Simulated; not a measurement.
# Tc of NbAs (I4_1md) from its phonons, part 2 of 2

Each step names its level of theory.

So far, log mean phonon energy ħω_log (meV): step 2 (resistivity: LDA at its own relaxed cell) 23.4.

## (3) Electron–phonon run: the database cell, unrelaxed

The base functional is run at the starting cell, unrelaxed, so that the lattice constant is the database's and not the functional's.

This step: DFT PBE, scalar-relativistic, plane waves, PAW; PAW set soft_1.

input.yaml reads:

```yaml
crystal:
  lattice:
    - [-1.72585, 1.72585, 5.84]
    - [1.72585, -1.72585, 5.84]
    - [1.72585, 1.72585, -5.84]
  atoms:
    - { symbol: Nb, position: [0.0, 0.0, 0.0] }
    - { symbol: Nb, position: [0.75, 0.25, 0.5] }
    - { symbol: As, position: [0.416, 0.416, 0.0] }
    - { symbol: As, position: [0.166, 0.666, 0.5] }
kpoints:
  mp_grid: { grid: [12, 12, 12] }
hamiltonian:
  xc: pbe
  pseudopotentials: { kind: paw, paw: { folder: soft_1 } }
scf:
  occupations: { method: methfessel_paxton, width: 0.2 }
output:
  eigenvalues: true
phonons:
  method: dfpt
  qmesh: [4, 4, 4]
  temperatures: { t_max: 1000, t_step: 50 }
  qpath:
    path:
      - [0.0, 0.0, 0.0]
      - [0.0, 0.0, 0.5]
      - [0.25, 0.25, 0.25]
      - [0.0, 0.5, 0.0]
      - [0.0, 0.0, 0.0]
      - [0.5, 0.5, -0.5]
    npoints: 6
  electrical_resistivity:
    mesh: [16, 16, 16]
    temperatures: [20.0, 50.0, 80.0, 100.0, 150.0, 200.0, 273.0, 300.0, 400.0, 500.0, 600.0, 800.0]
  superconductivity: { mesh: [16, 16, 16], eliashberg_equations: false }
```

Launch:

```console
dft run input.yaml --threads 16 --pin off --max-ram 92160MiB --backend cuda --events-out ev --progress --plain --runs-dir out --max-vram 78GiB
```

Numbers of over 12 decimals in the logs are rounded to 6 here.

The program printed:

```text
[...]
Crystal: 4 atoms, lattice volume = 69.579 Å³
Basis set: ecut = 420 eV, 1371 PW (Γ), exchange–correlation on 96×96×96 points (8 copies of the dense FFT grid, shifted against one another)
Bands: 34, of which v1, the nominal top of the filled ones, is band 28 counted from 1 (27 counted from 0)
Symmetry: 8 space group operations
k-points: 163 of 1728 (time reversal used)
[...]
SCF iter   1: F=—  HF=-18820.247943 eV  |F-HF|=—  |Δ(HF+E_count)|=         —  Δρ=5.26e-2  dr2=1.98e0  ethr=3.10e-3  ⟨swp⟩=5.1  Hψ=20027  notcnv=0
[...]
SCF iter   2: F=—  HF=-18819.861537 eV  |F-HF|=—  |Δ(HF+E_count)|=   3.86e-1  S|Δr|=    0.00e0  Δρ=3.27e-2  dr2=7.26e-1  ethr=3.10e-3  ⟨swp⟩=2.0  Hψ=7752  notcnv=0
[...]
SCF iter  11: F=-18819.662705 eV  HF=-18819.662705 eV  |F-HF|=0.00e0  |Δ(HF+E_count)|=  1.09e-11  S|Δr|=    0.00e0  Δρ=7.87e-8  dr2=3.94e-12  ethr=1.00e-12  ⟨swp⟩=5.0  Hψ=22573  notcnv=0
SCF 1 converged in 11 iterations: F = -18819.662705 eV  dr2 = 3.94e-12
[...]
SCF iter   2: F=—  HF=-18819.662705 eV  |F-HF|=—  |Δ(HF+E_count)|=   1.10e-4  S|Δr|=    0.00e0  Δρ=1.69e-7  dr2=1.03e-11  ethr=1.00e-12  ⟨swp⟩=3.1  Hψ=14476  notcnv=0
[...]
SCF iter   4: F=-18819.662705 eV  HF=-18819.662705 eV  |F-HF|=0.00e0  |Δ(HF+E_count)|=    0.00e0  S|Δr|=    0.00e0  Δρ=7.13e-8  dr2=2.98e-12  ethr=1.00e-12  ⟨swp⟩=3.0  Hψ=11779  notcnv=0
SCF 2 converged in 4 iterations: F = -18819.662705 eV  dr2 = 2.98e-12
[...]
SCF 3 converged in 11 iterations: F = -18819.662705 eV  dr2 = 3.94e-12
[...]
SCF converged after 11 iterations
[...]
500.00      9.6127e1              no      1.0963e2      1.0963e2      6.9116e1        1.2347e2          9.6133e1
    600.00      1.1257e2             yes      1.2614e2      1.2614e2      8.5437e1        1.5371e2          1.1251e2
    800.00      1.4138e2              no      1.5220e2      1.5220e2      1.1973e2        2.1047e2          1.4099e2
[...]
vibrations of 64 cells: unjudged by the run; compare a larger repeat
[...]
--- Superconductivity: potentials and phonons of a 4×4×4 supercell ---
[...]
mesh         λ    ħω_log (meV)  μ* declared at (meV)
       16×16×16    0.0446          22.639               26.848
          8×8×8    0.0776          22.804               26.621
          4×4×4    0.1115          23.886               26.523
  λ by the species' shares of the modes' patterns: Nb 0.0223, As 0.0224
[...]
0.08          -             -             -             -             -             -              -
      0.10          -             -             -             -             -             -              -
      0.12          -             -             -             -             -             -              -
      0.13          -             -             -             -             -             -              -
      0.14          -             -             -             -             -             -              -
      0.16          -             -             -             -             -             -              -
      0.20          -             -             -             -             -             -              -
[...]
vibrations of 64 cells: unjudged by the run; compare a larger repeat
[...]
```

It took 2.1 min on 1 × NVIDIA GB200 with 16 threads of Arm Neoverse V2, shared host; peak memory 10 GiB.

Numbers from this step:

- volume per atom: 17.39 Å³/atom
- zero point energy: 0.1537 eV/cell
- highest frequency, solved or plainly interpolated: 300.5 cm⁻¹
- Debye temperature (second moment): 401 K
- resistivity at 300 K: 56.96 μΩ cm, mean of the axes
- coupling constant λ: 0.04464
- density of states at the Fermi level: 0.1714 states/eV a spin and cell
- log mean phonon energy ħω_log: 22.64 meV
- transport coupling constant λ_tr: 0.05222, 0.05222, 0.05194 (xx, yy, zz)
- Drude plasma energy: 0.8738, 0.8738, 1.238 eV (xx, yy, zz)
- resistivity times mean free path: 198.8, 198.8, 98.47 × 10⁻¹⁶ Ω m² (xx, yy, zz)
- second-moment phonon energy ħω₂: 26.85 meV

Transition temperatures:

```tsv
μ*
0.08
0.1
0.12
0.13
0.14
0.16
0.2
```

The Eliashberg function α²F has structure finer than the step of the table below, so its rows give means over 2 meV, whole bins alone (the curve runs from 0.146 to 37.1 meV). Peaks (meV: height): α²F 24.6: 0.0211, 29.3: 0.0364, 30.7: 0.058, 32.5: 0.0931, 33.6: 0.110, 36.8: 0.0461; α²F tr 22.6: 0.0231, 29.3: 0.066, 30.7: 0.0553, 32.8: 0.119, 33.6: 0.130, 34.5: 0.0933, 36.8: 0.0441.

Eliashberg function α²F against phonon energy; means over each step:

```tsv
phonon energy (meV)	α²F	α²F tr
2	1.8e-4	1.8e-4
4	8.3e-4	7.1e-4
6	0.00160	0.00126
8	0.00235	0.00190
10	0.00317	0.00283
12	0.00239	0.00214
14	0.00396	0.00382
16	0.00702	0.00838
18	0.0132	0.0168
20	0.0128	0.0155
22	0.0152	0.0191
24	0.0168	0.0182
26	0.00984	0.0138
28	0.0163	0.0207
30	0.0328	0.0364
32	0.0525	0.0624
34	0.0636	0.0844
36	0.0257	0.0281
```

The Eliashberg function α²F has structure finer than the step of the table below, so its rows give means over 1 meV, whole bins alone (the curve runs from 0.146 to 37.1 meV). Peaks (meV: height): α²F 24.6: 0.0211, 29.3: 0.0364, 30.7: 0.058, 32.5: 0.0931, 33.6: 0.110, 36.8: 0.0461; Nb 24.9: 0.0121, 29.3: 0.0181, 30.7: 0.0313, 32.5: 0.0446, 33.6: 0.0465, 36.8: 0.0201; As 22.0: 0.0097, 29.3: 0.0182, 30.7: 0.0267, 32.5: 0.0485, 33.6: 0.0638, 36.8: 0.0259.

Table of Eliashberg function α²F by phonon energy; means over each step:

```tsv
phonon energy (meV)	α²F	Nb	As
1	9.5e-6	0	0
2	1.6e-4	9.2e-5	7.6e-5
3	4.6e-4	2.7e-4	1.9e-4
4	8.1e-4	4.4e-4	3.4e-4
5	0.00125	6.4e-4	5.4e-4
6	0.00161	8.7e-4	7.3e-4
7	0.00187	0.00102	8.5e-4
8	0.00224	0.00121	0.00103
9	0.00335	0.00179	0.00156
10	0.00309	0.00165	0.00148
11	0.00266	0.00138	0.00128
12	0.00237	0.00124	0.00112
13	0.00258	0.00139	0.00126
14	0.00419	0.00219	0.00202
15	0.00612	0.00308	0.00302
16	0.00728	0.00362	0.00368
17	0.00713	0.00349	0.00363
18	0.0136	0.00680	0.00678
19	0.0155	0.00761	0.00788
20	0.0120	0.00587	0.00610
21	0.0129	0.00588	0.00699
22	0.0160	0.00758	0.00842
23	0.0160	0.00841	0.00759
24	0.0161	0.00902	0.00712
25	0.0163	0.00965	0.00668
26	0.00918	0.00668	0.00249
27	0.00808	0.00637	0.00173
28	0.0140	0.00859	0.00536
29	0.0303	0.0159	0.0144
30	0.0262	0.0139	0.0123
31	0.0414	0.0214	0.0201
32	0.0493	0.0235	0.0258
33	0.0733	0.0331	0.0402
34	0.0746	0.0316	0.0430
35	0.0253	0.0105	0.0148
36	0.0253	0.0102	0.0151
```

## (4) Outcome

| Item | Value |
| --- | --- |
| meshes | q 4×4×4, k 12×12×12, scattering 16×16×16 |
| coupling constant λ | 0.0446 |
| log mean phonon energy ħω_log | 22.6 meV |

In words: In the last run (PBE, database cell, q 4×4×4, k 12×12×12, scattering 16×16×16), with λ = 0.045 and ħω_log = 22.6 meV, Tc at μ* = 0.13 is under 1 mK by the formulas. In that run Allen and Dynes's formula gives no transition above 0.05 K at μ* = 0.10 or more. By the run's own test λ is not converged in the fine mesh: it moves by 74 % between the two finest. The run's transport test calls it not converged in the mesh; ρ(300 K) moves by 18 % in the component that moves most. Over the runs, λ takes the values 0.0461 and 0.0446, in the order shown. The crystal may be a metal at this level alone.  μ* is a typed number, phonons are harmonic, and spin fluctuations are left out; with λ this near or under μ*(1 + 0.62 λ), the formulas give Tc only to its order of magnitude, or none.

[Logs are printed without paths, hosts, clocks, repeated set-up lines and the standing remarks that a program may print on its own settings, such as how far it seeks lower states.]

[Hosts, paths, dates, database ids (printed as entryN), source tags and the programs' standing remarks are cut or masked in the printed files.]
